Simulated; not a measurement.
**Simulated XPS, UPS and emission spectra of MgCl2O8**

What would valence photoemission of MgCl2O8 look like, and what sets its shape?

Main program and level: unnamed code; DFT, PBEsol, plane-wave PAW, default files, scalar-relativistic, in the first sound run; inputs show where later runs differ.

### 1. The starting structure

The structure is monoclinic, space group P2_1/c (No. 14). Conventional cell: a = 4.857 Å, b = 8.417 Å, c = 7.873 Å, α = 90.00°, β = 118.77°, γ = 90.00°. Cl has 4 O at 1.41 to 1.46 Å nearest. Nearest to Mg lie 6 O at 2.08 to 2.12 Å. O has 1 Cl at 1.41 Å nearest. O has 1 Cl at 1.46 Å and 1 Mg at 2.09 Å nearest. Nearest to O lie 1 Cl at 1.43 Å and 1 Mg at 2.12 Å. O has 1 Cl at 1.43 Å and 1 Mg at 2.08 Å nearest. Farther neighbours and most contacts between anions are not listed.

### 2. Self-consistent run, DOS and bands

The base run gives the projected DOS, from which the spectra are built. The DOS is taken on a denser mesh than the density.

The input, input.yaml:

```yaml
crystal:
  lattice:
    - [4.85705, 0.0, 0.0]
    - [0.0, 8.41719, 0.0]
    - [-3.7892867554, 0.0, 6.9011297876]
  atoms:
    - { symbol: Cl, position: [0.3101, 0.167, 0.7442] }
    - { symbol: Cl, position: [0.6899, 0.667, 0.7558] }
    - { symbol: Cl, position: [0.6899, 0.833, 0.2558] }
    - { symbol: Cl, position: [0.3101, 0.333, 0.2442] }
    - { symbol: Mg, position: [0.0, 0.5, 0.5] }
    - { symbol: Mg, position: [0.0, 0.0, 0.0] }
    - { symbol: O, position: [0.3005, 0.0797, 0.5882] }
    - { symbol: O, position: [0.6995, 0.5797, 0.9118] }
    - { symbol: O, position: [0.6995, 0.9203, 0.4118] }
    - { symbol: O, position: [0.3005, 0.4203, 0.0882] }
    - { symbol: O, position: [0.6143, 0.1507, 0.9192] }
    - { symbol: O, position: [0.3857, 0.6507, 0.5808] }
    - { symbol: O, position: [0.3857, 0.8493, 0.0808] }
    - { symbol: O, position: [0.6143, 0.3493, 0.4192] }
    - { symbol: O, position: [0.064, 0.1147, 0.7817] }
    - { symbol: O, position: [0.936, 0.6147, 0.7183] }
    - { symbol: O, position: [0.936, 0.8853, 0.2183] }
    - { symbol: O, position: [0.064, 0.3853, 0.2817] }
    - { symbol: O, position: [0.2717, 0.3351, 0.7119] }
    - { symbol: O, position: [0.7283, 0.8351, 0.7881] }
    - { symbol: O, position: [0.7283, 0.6649, 0.2881] }
    - { symbol: O, position: [0.2717, 0.1649, 0.2119] }
kpoints:
  mp_grid: { grid: [6, 4, 4] }
  band_path:
    path:
      - [0.0, 0.0, 0.0]
      - [0.0, 0.5, 0.0]
      - [0.0, 0.5, 0.5]
      - [0.0, 0.0, 0.5]
      - [0.0, 0.0, 0.0]
      - [-0.5, 0.0, 0.5]
      - [-0.5, 0.5, 0.5]
      - [0.0, 0.5, 0.0]
      - [-0.5, 0.5, 0.0]
      - [-0.5, 0.0, 0.0]
    npoints: 6
scf:
  occupations: { method: fermi_dirac, width: 0.02 }
  n_extra_bands: 40
hamiltonian:
  xc: pbesol
  pseudopotentials: { kind: paw }
output:
  forces: true
  stress: true
  dos:
    projected:
      site_lists:
        Cl1: [0, 1, 2, 3]
        Mg5: [4, 5]
        O7: [6, 7, 8, 9]
        O11: [10, 11, 12, 13]
        O15: [14, 15, 16, 17]
        O19: [18, 19, 20, 21]
    de: 0.05
    e_range: [-36, 12]
    nscf_kmesh: { grid: [10, 6, 6] }
  fatbands: true
  write_density: true
  write_potential: true
  elf: true
  volumetric_format: npy
```

Launch:

```bash
$ dft run input.yaml --threads 4 --pin off --max-ram 8192MiB --backend cpu --events-out ev --progress --plain --runs-dir out
```

Numbers of over 12 decimals in the logs are rounded to 6 here.

Log:

```text
scf.n_extra_bands = 40 over 72 filled bands (N_el = 144.0): the run solves 112 bands
Engine: dft, aarch64-unknown-linux-gnu
Pseudopotentials: kind: paw
Pseudopotential: Cl, paw, valence charge 7, recommended cutoff 420 eV (normal), Cl.paw
Pseudopotential: Mg, paw, valence charge 10, recommended cutoff 420 eV (normal), Mg.paw
Pseudopotential: O, paw, valence charge 6, recommended cutoff 420 eV (normal), O.paw
Functional definition: PBEsol
  exchange = pbesol_x
  correlation = pbesol_c
Crystal: 22 atoms, lattice volume = 282.137 Å³
Basis set: ecut = 420 eV, 5525 PW (Γ), exchange–correlation on 72×120×108 points (8 copies of the dense FFT grid, shifted against one another)
Bands: 112, of which v1, the nominal top of the filled ones, is band 72 counted from 1 (71 counted from 0)
Symmetry: 4 space group operations
Space group: P21/c (ITA 14), of the structure as read, at distance tolerance 6.6e-5 Å
k-points: 42 of 96
Non-local potential: Cl, projectors of the file, l = 0: 2, l = 1: 2, l = 2: 2
Non-local potential: Mg, projectors of the file, l = 0: 3, l = 1: 2, l = 2: 1
Non-local potential: O, projectors of the file, l = 0: 2, l = 1: 2, l = 2: 1
PAW form: soft (Blöchl's): semilocal exchange-correlation on the pseudo side does not see the compensation charge
PAW frozen core: Cl, regenerated for the run's functional, and the local potential with it (the file was generated under x = pbe(κ = 0.804, μ = 0.219515), c = pbe(β = 0.066725))
PAW frozen core: Mg, regenerated for the run's functional, and the local potential with it (the file was generated under x = pbe(κ = 0.804, μ = 0.219515), c = pbe(β = 0.066725))
PAW frozen core: O, regenerated for the run's functional, and the local potential with it (the file was generated under x = pbe(κ = 0.804, μ = 0.219515), c = pbe(β = 0.066725))
PAW one-centre angular grid: Cl, 110 points (default); XC on 64 Gauss nodes
PAW one-centre angular grid: Mg, 110 points (default); XC on 64 Gauss nodes
PAW one-centre angular grid: O, 110 points (default); XC on 64 Gauss nodes
Initial density: superposition of atomic densities (neutral atoms: chi_scale 0, normalization atom), corrected by the library's trained network
Initial wavefunctions: pseudopotential atomic-orbital guess
Functional: x = pbesol(κ = 0.804, μ = 0.123457), c = pbesol(β = 0.046)
SCF iter   1: F=—  HF=-17011.825381 eV  |F-HF|=—  |Δ(HF+E_count)|=         —  Δρ=1.10e-2  dr2=2.31e-1  ethr=1.77e-3  ⟨swp⟩=6.0  Hψ=22437  notcnv=0  defer=608
preconditioner: auto → Resta (q_TF=auto, 2.439 Å⁻¹)  ε∞=2.7  [insulator: Δε(μ)=5.857 eV  Ē_g=19.333 eV  σ=0.020 eV  W_gap=1.00  n_scr=68 (ndim 8)  ℏωp=25.0 eV  f_vac=0.170  D(μ)=0.00/eV (n_scr^D=0)  ε∞_Penn≈2.7]
SCF iter   2: F=—  HF=-17011.777356 eV  |F-HF|=—  |Δ(HF+E_count)|=   4.80e-2  Δρ=2.20e-3  dr2=7.92e-3  ethr=1.61e-4  ⟨swp⟩=2.1  Hψ=7640  notcnv=0  defer=1399
SCF iter   3: F=—  HF=-17011.780085 eV  |F-HF|=—  |Δ(HF+E_count)|=   2.73e-3  Δρ=9.60e-4  dr2=1.69e-3  ethr=5.50e-6  ⟨swp⟩=2.0  Hψ=6176  notcnv=0  defer=1399
SCF iter   4: F=—  HF=-17011.781412 eV  |F-HF|=—  |Δ(HF+E_count)|=   1.33e-3  Δρ=3.97e-4  dr2=2.83e-4  ethr=1.17e-6  ⟨swp⟩=2.5  Hψ=6276  notcnv=0  defer=1399
SCF iter   5: F=—  HF=-17011.781470 eV  |F-HF|=—  |Δ(HF+E_count)|=   5.81e-5  Δρ=1.25e-4  dr2=4.63e-5  ethr=1.97e-7  ⟨swp⟩=2.0  Hψ=5828  notcnv=0  defer=1399
SCF iter   6: F=—  HF=-17011.781488 eV  |F-HF|=—  |Δ(HF+E_count)|=   1.80e-5  Δρ=3.72e-5  dr2=3.79e-6  ethr=3.22e-8  ⟨swp⟩=2.0  Hψ=4866  notcnv=0  defer=1399
SCF iter   7: F=—  HF=-17011.781494 eV  |F-HF|=—  |Δ(HF+E_count)|=   6.33e-6  Δρ=2.15e-5  dr2=1.06e-6  ethr=2.63e-9  ⟨swp⟩=2.0  Hψ=5949  notcnv=0  defer=1399
SCF iter   8: F=-17011.781494 eV  HF=-17011.781494 eV  |F-HF|=4.72e-8  |Δ(HF+E_count)|=   2.38e-7  Δρ=6.06e-6  dr2=8.89e-8  ethr=6.94e-11  ⟨swp⟩=17.7  Hψ=42123  notcnv=0
SCF 1 converged in 8 iterations: F = -17011.781494 eV  dr2 = 8.89e-8
  greatest PAW one-centre occupation: 1.000 electrons in one spin orbital (limit 2), on the Mg atom at site 5 (counted from 0), in its partial waves of l = 0
NSCF: frozen V_eff on 55 k-points
NSCF: frozen V_eff on 128 k-points
SCF converged after 8 iterations
Free energy (F): -17011.781494 eV
Harris-Foulkes:  -17011.781494 eV  (|F-HF|=4.72e-8)
Internal energy: -17011.781494 eV  (E = F + TS)
E sigma→0 (E₀):  -17011.781494 eV
Fermi energy:    5.172840 eV
--- Per-component energies (eV) ---
  E_band       = -1529.048245
  E_kinetic    = 3664.671231
  E_local      = -12606.636287  (includes V_loc(G=0)·N_el)
  E_nonlocal   = 1091.568251
  E_hartree    = 4505.288202
  E_xc         = -1643.613373
  E_vxc        = -2051.985545  (∫ρ·V_xc dr)
  E_paw        = -5582.633123  (= ΣΔE_a)
  E_vpaw       = -637.281871  (= ΣTr[D̂ρ^β])
  E_aug_tail   = 0.039599  (compensation charges beyond the density's cutoff)
  E_ewald      = -6441.462053
  E_core_change = 0.996059  (= ΣΔE_core)
  E_smearing   = -0.000000  (= −TS)
  E_closure    = 0.000000  (closes the sum)
  Σ components = -17011.781494   (vs F -17011.781494, Δ=0.00e0)
--- Forces (eV/Å), atoms counted from 1 ---
  atom   1  Cl     0.79941106    -0.44806689     0.05531879
  atom   2  Cl    -0.79941106    -0.44806689    -0.05531879
  atom   3  Cl    -0.79941106     0.44806689    -0.05531879
  atom   4  Cl     0.79941106     0.44806689     0.05531879
  atom   5  Mg     0.00000000     0.00000000     0.00000000
  atom   6  Mg     0.00000000     0.00000000    -0.00000000
  atom   7  O      0.31710768     0.17992986    -0.37898314
  atom   8  O     -0.31710768     0.17992986     0.37898314
  atom   9  O     -0.31710768    -0.17992986     0.37898314
  atom  10  O      0.31710768    -0.17992986    -0.37898314
  atom  11  O      0.23030605    -0.49670355     0.50461453
  atom  12  O     -0.23030605    -0.49670355    -0.50461453
  atom  13  O     -0.23030605     0.49670355    -0.50461453
  atom  14  O      0.23030605     0.49670355     0.50461453
  atom  15  O     -1.43183870    -0.65875959     0.76109548
  atom  16  O      1.43183870    -0.65875959    -0.76109548
  atom  17  O      1.43183870     0.65875959    -0.76109548
  atom  18  O     -1.43183870     0.65875959     0.76109548
  atom  19  O      0.06867100     1.32148765    -0.80911553
  atom  20  O     -0.06867100     1.32148765     0.80911553
  atom  21  O     -0.06867100    -1.32148765     0.80911553
  atom  22  O      0.06867100    -1.32148765    -0.80911553
  max |Σ_I F_I| component: 2.22e-16 eV/Å
--- Stress (GPa, compression-positive) ---
        5.050909       0.000000      -1.135778
        0.000000       4.636107       0.000000
       -1.135776       0.000000       2.632564
  P = ⅓ Tr σ = 4.1065 GPa (41.065 kbar)
--- Band table (eV; the first three rows and the last of 42) ---
  k-point 0: bands = [... 68 lower, 1.9083, 2.0412, 2.0554, 2.1800, 8.1240, 9.4537, 9.6383, 9.6742, ... 36 higher]
  k-point 1: bands = [... 68 lower, 1.8973, 2.0375, 2.0753, 2.1584, 8.3677, 9.4397, 9.5490, 9.6328, ... 36 higher]
  k-point 2: bands = [... 68 lower, 1.9820, 1.9820, 2.1152, 2.1152, 8.9170, 8.9170, 9.6682, 9.6682, ... 36 higher]
  k-point 41: bands = [... 68 lower, 1.9925, 1.9925, 2.0627, 2.0627, 9.3894, 9.3894, 9.4682, 9.4682, ... 36 higher]
```

Wall time 2 min (4 threads of Arm Neoverse V2, shared host); peak memory 2.6 GiB; 7.8 min of CPU time.

Numbers from this step:

| Quantity | Value |
| --- | --- |
| free energy | -17011.7815 eV |
| Fermi energy | 5.173 eV |
| symmetry operations | 4 |
| pressure | 4.107 GPa |
| gap on the k-mesh | 5.944 eV |
| zero of energy | valence-band maximum |
| share of occupied states in no projected shell | 0.02 of the occupied states in the window |
| gap on the path | 5.944 eV |
| least direct gap on the path | 5.944 eV |
| valence top on path | 0 eV |

Electronic bands along the path, in eV, zero at the valence-band maximum; v1 is the highest filled band, c1 the lowest empty one:

| point | v4 | v3 | v2 | v1 | c1 |
| --- | --- | --- | --- | --- | --- |
| Γ | -0.27 | -0.14 | -0.12 | 0.00 | 5.94 |
| halfway | -0.27 | -0.17 | -0.16 | -0.06 | 6.16 |
| Z | -0.28 | -0.28 | -0.15 | -0.15 | 6.66 |
| halfway | -0.29 | -0.29 | -0.18 | -0.18 | 6.81 |
| D | -0.29 | -0.29 | -0.23 | -0.23 | 7.01 |
| halfway | -0.23 | -0.23 | -0.12 | -0.12 | 6.85 |
| B | -0.20 | -0.20 | -0.07 | -0.07 | 6.74 |
| halfway | -0.28 | -0.14 | -0.10 | -0.02 | 6.19 |
| Γ | -0.27 | -0.14 | -0.12 | 0.00 | 5.94 |
| halfway | -0.22 | -0.16 | -0.16 | -0.08 | 6.45 |
| A | -0.21 | -0.21 | -0.10 | -0.10 | 7.10 |
| halfway | -0.20 | -0.20 | -0.11 | -0.11 | 7.14 |
| E | -0.19 | -0.19 | -0.12 | -0.12 | 7.21 |
| halfway | -0.28 | -0.28 | -0.13 | -0.13 | 6.95 |
| Z | -0.28 | -0.28 | -0.15 | -0.15 | 6.66 |
| halfway | -0.28 | -0.28 | -0.11 | -0.11 | 7.05 |
| C2 | -0.22 | -0.22 | -0.05 | -0.05 | 7.04 |
| halfway | -0.24 | -0.19 | -0.07 | -0.02 | 6.82 |
| Y2 | -0.22 | -0.17 | -0.08 | -0.01 | 6.73 |

Of the projections kept (Cl s, Cl p, Mg s, O s, O p, not projected), the largest for each band there; the rest of the weight can lie on other orbitals:

| point | v4 | v3 | v2 | v1 | c1 |
| --- | --- | --- | --- | --- | --- |
| Γ | O p 0.99 | O p 0.99 | O p 0.99 | O p 0.99 | Mg s 0.40 |
| Z | O p 0.99 | O p 0.99 | O p 0.99 | O p 0.99 | Mg s 0.28 |
| D | O p 0.99 | O p 0.99 | O p 0.99 | O p 0.99 | O p 0.30 |
| B | O p 0.99 | O p 0.99 | O p 0.99 | O p 0.99 | O p 0.29 |
| Γ | O p 0.99 | O p 0.99 | O p 0.99 | O p 0.99 | Mg s 0.40 |
| A | O p 0.99 | O p 0.99 | O p 0.99 | O p 0.99 | O p 0.33 |

The DOS has structure finer than the step of the table below, so its rows give means over 2 eV, whole bins alone (the curve runs from -28.0 to 14.9 eV). Peaks (eV: height): total -26.5: 48.2, -20.2: 62.4, -20.0: 49.9, -19.7: 63.2; O 2p -3.5: 26.1, -2.7: 28.6, -2.3: 30.6, -0.2: 36.1; O 2s -26.5: 15.7, -20.2: 37.7, -20.0: 31.3, -19.7: 40.8; Cl 3p -20.2: 19.1, -19.7: 17.5, 8.0: 7.47, 8.4: 7.76; Mg 3p* 13.5: 12.1, 13.9: 11.2, 14.3: 11.2, 14.7: 12.8.

* holds the states left over by the projection beside any projected weight of its own. DOS against E, zero at the valence-band maximum; means over each step; values in states/eV/cell:

| E (eV) | total | O 2p | O 2s | Cl 3p | Mg 3p* | Cl 3s | Mg 3s |
| --- | --- | --- | --- | --- | --- | --- | --- |
| -26 | 4.00 | 0.643 | 1.30 | 0.00212 | 6.0e-5 | 1.97 | 0.0241 |
| -24 | 0 | 0 | 0 | 0 | 0 | 0 | 0 |
| -22 | 0 | 0 | 0 | 0 | 0 | 0 | 0 |
| -20 | 12.0 | 0.761 | 7.48 | 3.50 | 2.9e-4 | 0.00319 | 0.0582 |
| -18 | 0 | 0 | 0 | 0 | 0 | 0 | 0 |
| -16 | 0 | 0 | 0 | 0 | 0 | 0 | 0 |
| -14 | 0 | 0 | 0 | 0 | 0 | 0 | 0 |
| -12 | 0 | 0 | 0 | 0 | 0 | 0 | 0 |
| -10 | 4.00 | 1.19 | 2.19 | 0.0377 | 0.0420 | 0.401 | 0.134 |
| -8 | 8.03 | 4.15 | 2.07 | 1.56 | 0.136 | 0.0108 | 0.106 |
| -6 | 3.97 | 1.99 | 1.20 | 0.697 | 0.0708 | 0.0188 | 0.00155 |
| -4 | 10.4 | 9.60 | 0.106 | 0.152 | 0.478 | 0.00487 | 0.0576 |
| -2 | 9.60 | 8.91 | 0.0671 | 0.152 | 0.462 | 0.00252 | 0.00661 |
| 0 | 12.0 | 11.9 | 0.0303 | 0.0132 | 0.0910 | 0.00171 | 0.00878 |
| 2 | 0 | 0 | 0 | 0 | 0 | 0 | 0 |
| 4 | 0 | 0 | 0 | 0 | 0 | 0 | 0 |
| 6 | 1.01 | 0.283 | 0.147 | 0.0919 | 0.0724 | 0.170 | 0.248 |
| 8 | 15.0 | 5.88 | 0.894 | 4.37 | 2.47 | 1.13 | 0.239 |
| 10 | 4.04 | 0.496 | 0.0612 | 0.160 | 2.59 | 0.114 | 0.621 |
| 12 | 6.60 | 0.252 | 0.0471 | 0.190 | 5.68 | 0.0455 | 0.384 |

Sums over each group's atoms; a table of it gives point samples, which can step over narrow peaks. Table of DOS of the group by E, zero at the valence-band maximum; 7 of 11 lines; values in states/eV:

| E (eV) | O11: O 2p | O19: O 2p | O15: O 2p | O7: O 2p | Cl1: Cl 3p | O7: O 2s | O15: O 2s |
| --- | --- | --- | --- | --- | --- | --- | --- |
| -22.5 | 0 | 0 | 0 | 0 | 0 | 0 | 0 |
| -20.0 | 0.170 | 0.488 | 0.860 | 0.802 | 10.5 | 6.12 | 9.64 |
| -17.5 | 0 | 0 | 0 | 0 | 0 | 0 | 0 |
| -15.0 | 0 | 0 | 0 | 0 | 0 | 0 | 0 |
| -12.5 | 0 | 0 | 0 | 0 | 0 | 0 | 0 |
| -10.0 | 0.594 | 0.706 | 0.560 | 0.153 | 0.0743 | 0.607 | 0.894 |
| -7.5 | 4.27 | 4.23 | 4.24 | 1.47 | 5.41 | 0.251 | 2.00 |
| -5.0 | 0 | 0 | 0 | 0 | 0 | 0 | 0 |
| -2.5 | 5.39 | 5.63 | 4.54 | 5.11 | 0.378 | 0.0797 | 0.0200 |
| 0.0 | 1.44 | 2.51 | 3.22 | 4.05 | 0.0102 | 0.00117 | 0.00285 |
| 2.5 | 0 | 0 | 0 | 0 | 0 | 0 | 0 |
| 5.0 | 0 | 0 | 0 | 0 | 0 | 0 | 0 |
| 7.5 | 2.55 | 1.66 | 2.05 | 2.25 | 5.14 | 0.110 | 0.388 |
| 10.0 | 0.153 | 0.170 | 0.158 | 0.138 | 0.223 | 0.0130 | 0.0265 |
| 12.5 | 0.0412 | 0.0457 | 0.0442 | 0.0281 | 0.119 | 0.00568 | 0.00753 |

Simulated valence spectra by photon energy, shown to 13 eV, since a deeper line would dwarf them at some energies; the 100 % can be that line's tail at the edge; this run's widths, added to any smearing of the DOS itself: Gaussian 0.6 eV, Lorentzian 0.2 eV plus 0.05 an eV of depth. Table of intensity by binding energy, zero at the valence-band maximum; values in % of the maximum within 13 eV:

| binding energy (eV) | 21.2 eV | 150 eV | 600 eV | 1486.7 eV | 5414.7 eV |
| --- | --- | --- | --- | --- | --- |
| -1.0 | 2.96 | 3.12 | 2.38 | 1.53 | 1.03 |
| -0.5 | 10.1 | 10.2 | 6.97 | 3.88 | 1.90 |
| 0.0 | 60.0 | 60.0 | 38.9 | 20.0 | 7.65 |
| 0.5 | 95.7 | 95.8 | 62.1 | 32.0 | 12.4 |
| 1.0 | 33.2 | 33.5 | 22.3 | 12.0 | 5.29 |
| 1.5 | 11.9 | 12.2 | 8.74 | 5.18 | 2.88 |
| 2.0 | 32.6 | 33.2 | 23.3 | 13.3 | 6.64 |
| 2.5 | 73.8 | 74.7 | 51.7 | 29.0 | 13.8 |
| 3.0 | 84.5 | 85.6 | 59.5 | 33.6 | 16.4 |
| 3.5 | 75.2 | 76.5 | 54.0 | 31.2 | 16.2 |
| 4.0 | 33.2 | 34.3 | 25.4 | 15.6 | 9.18 |
| 4.5 | 9.17 | 10.1 | 8.96 | 6.59 | 5.15 |
| 5.0 | 4.84 | 6.06 | 7.01 | 6.15 | 5.75 |
| 5.5 | 4.65 | 6.65 | 9.44 | 9.08 | 9.04 |
| 6.0 | 8.27 | 13.0 | 20.8 | 20.9 | 21.2 |
| 6.5 | 22.1 | 35.7 | 59.5 | 60.1 | 61.2 |
| 7.0 | 35.1 | 55.7 | 92.4 | 92.9 | 93.6 |
| 7.5 | 37.8 | 58.7 | 96.3 | 96.2 | 96.1 |
| 8.0 | 21.7 | 34.2 | 56.1 | 56.4 | 57.1 |
| 8.5 | 7.78 | 14.8 | 25.6 | 26.9 | 29.3 |
| 9.0 | - | 13.2 | 26.6 | 30.4 | 37.3 |
| 9.5 | - | 24.7 | 54.0 | 64.2 | 82.4 |
| 10.0 | - | 25.8 | 56.9 | 68.1 | 88.3 |
| 10.5 | - | 13.0 | 28.3 | 33.7 | 43.7 |
| 11.0 | - | 5.53 | 11.7 | 13.8 | 17.6 |
| 11.5 | - | 3.03 | 6.30 | 7.30 | 9.08 |
| 12.0 | - | 2.12 | 4.37 | 5.01 | 6.11 |
| 12.5 | - | 1.70 | 3.52 | 4.00 | 4.81 |

Maxima picked by a test of local sharpness, so broad peaks and shoulders can be missing; peaks within 0.45 eV of a curve's cut are left out. Valence peaks, by row:

| photon energy (eV) | binding energy (eV) | height (% of the maximum within 13 eV) | main shell | its share (%) |
| --- | --- | --- | --- | --- |
| 21.2 | 7.348 | 38.98 | O 2p | 73.12 |
| 21.2 | 3.098 | 84.62 | O 2p | 98.33 |
| 21.2 | 0.3978 | 100 | O 2p | 99.81 |
| 150 | 26.4 | 14.66 | O 2s | 47.92 |
| 150 | 19.95 | 58.45 | O 2s | 74.01 |
| 150 | 9.748 | 28.51 | O 2s | 65.56 |
| 150 | 7.348 | 60.76 | O 2p | 46.93 |
| 150 | 3.098 | 85.83 | O 2p | 96.34 |
| 150 | 0.3978 | 100 | O 2p | 99.18 |
| 600 | 26.45 | 42.58 | Cl 3s | 52.37 |
| 600 | 19.95 | 144.1 | O 2s | 79.15 |
| 600 | 9.798 | 62.83 | O 2s | 78.43 |
| 600 | 7.348 | 100 | O 2s | 59.57 |
| 600 | 3.148 | 59.79 | O 2p | 87.24 |
| 600 | 0.3978 | 64.71 | O 2p | 96.82 |
| 1487 | 26.45 | 63.66 | Cl 3s | 64.2 |
| 1487 | 19.95 | 161.1 | O 2s | 83.13 |
| 1487 | 9.798 | 75.15 | O 2s | 76.98 |
| 1487 | 7.348 | 100 | O 2s | 69.92 |
| 1487 | 3.198 | 33.97 | O 2p | 75.51 |
| 1487 | 0.3978 | 33.27 | O 2p | 92.94 |
| 5415 | 26.45 | 110.3 | Cl 3s | 76.6 |
| 5415 | 19.95 | 174.5 | O 2s | 89.25 |
| 5415 | 9.798 | 97.18 | O 2s | 69.25 |
| 5415 | 7.298 | 100 | O 2s | 81.48 |
| 5415 | 3.248 | 17.02 | O 2p | 48.66 |
| 5415 | 0.3978 | 12.73 | O 2p | 78.9 |

The intensity has structure finer than the step of the table below, so its rows give means over 1 eV, whole bins alone (the curve runs from -28.0 to 1.43 eV). Peaks (eV: height): Cl K-beta -20.0: 100.0, -7.4: 77.8; Cl K-beta, E along x -20.0: 103, -7.5: 77.0; Cl K-beta, E along y -20.1: 102, -7.4: 83.2; Cl K-beta, E along z -19.8: 101, -7.0: 77.1; Cl L2,3 -26.5: 99.6, -9.8: 35.8.

Shapes are the site's partial DOS without matrix elements, which overweights lines from ligand s bands. Table of intensity by emission energy less the core level's binding energy, zero at the valence-band maximum; means over each step; 7 of 10 lines; values in % of the unpolarised maximum:

| emission energy less the core level's binding energy (eV) | Cl K-beta | Cl K-beta, E along x | Cl K-beta, E along y | Cl K-beta, E along z | Cl L2,3 | Mg L2,3 | O K |
| --- | --- | --- | --- | --- | --- | --- | --- |
| -27 | 1.57 | 1.61 | 1.64 | 1.47 | 64.5 | 6.61 | 1.30 |
| -26 | 2.10 | 2.14 | 2.21 | 1.96 | 73.6 | 7.40 | 1.48 |
| -25 | 2.94 | 2.96 | 3.12 | 2.74 | 22.2 | 2.39 | 0.524 |
| -24 | 4.49 | 4.50 | 4.82 | 4.14 | 8.41 | 1.35 | 0.271 |
| -23 | 7.74 | 7.76 | 8.48 | 6.99 | 4.32 | 1.41 | 0.238 |
| -22 | 16.3 | 16.4 | 18.4 | 14.2 | 2.63 | 2.50 | 0.343 |
| -21 | 46.0 | 46.4 | 53.4 | 38.4 | 1.83 | 8.79 | 0.952 |
| -20 | 91.9 | 93.4 | 92.5 | 89.7 | 1.44 | 24.5 | 2.37 |
| -19 | 49.7 | 47.2 | 42.7 | 59.2 | 1.04 | 8.87 | 1.04 |
| -18 | 17.5 | 16.7 | 15.6 | 20.2 | 0.802 | 2.46 | 0.356 |
| -17 | 8.28 | 8.04 | 7.66 | 9.15 | 0.669 | 1.28 | 0.223 |
| -16 | 4.92 | 4.82 | 4.66 | 5.29 | 0.592 | 0.952 | 0.192 |
| -15 | 3.42 | 3.37 | 3.28 | 3.61 | 0.562 | 0.912 | 0.199 |
| -14 | 2.71 | 2.68 | 2.63 | 2.82 | 0.592 | 1.09 | 0.234 |
| -13 | 2.45 | 2.44 | 2.39 | 2.52 | 0.741 | 1.65 | 0.310 |
| -12 | 2.60 | 2.58 | 2.55 | 2.67 | 1.28 | 3.55 | 0.492 |
| -11 | 3.50 | 3.38 | 3.46 | 3.66 | 4.93 | 20.8 | 1.32 |
| -10 | 6.16 | 5.78 | 6.07 | 6.63 | 26.6 | 75.9 | 5.32 |
| -9 | 12.7 | 14.0 | 12.4 | 11.8 | 9.71 | 19.4 | 3.66 |
| -8 | 48.1 | 53.4 | 48.9 | 42.1 | 2.28 | 66.6 | 13.5 |
| -7 | 67.6 | 63.5 | 65.9 | 73.4 | 2.50 | 19.0 | 21.2 |
| -6 | 23.7 | 21.7 | 19.5 | 29.9 | 0.959 | 3.20 | 5.47 |
| -5 | 7.57 | 7.16 | 7.07 | 8.46 | 0.379 | 2.29 | 3.31 |
| -4 | 8.30 | 7.79 | 9.31 | 7.80 | 0.461 | 31.3 | 28.2 |
| -3 | 11.3 | 12.6 | 12.6 | 8.78 | 0.714 | 22.9 | 67.9 |
| -2 | 6.22 | 7.17 | 6.69 | 4.80 | 0.256 | 2.38 | 27.8 |
| -1 | 2.24 | 2.49 | 2.19 | 2.03 | 0.246 | 6.25 | 31.8 |
| 0 | 1.56 | 1.81 | 1.43 | 1.43 | 0.220 | 2.49 | 50.1 |

(Part 1 of 3 ends here.)

[Logs are printed without paths, hosts, clocks, repeated set-up lines and the standing remarks that a program may print on its own settings, such as how far it seeks lower states.]

[Hosts, paths, dates, database ids (printed as entryN), source tags and the programs' standing remarks are cut or masked in the printed files.]

[Maps of the electrostatic potential energy from the program leave out the sawtooth potential of an applied field or a dipole correction, so their vacuum need not be flat; work functions include it.]

[Peak lists hold at most the 14 tallest peaks of each spectrum; further lines can be left out.]
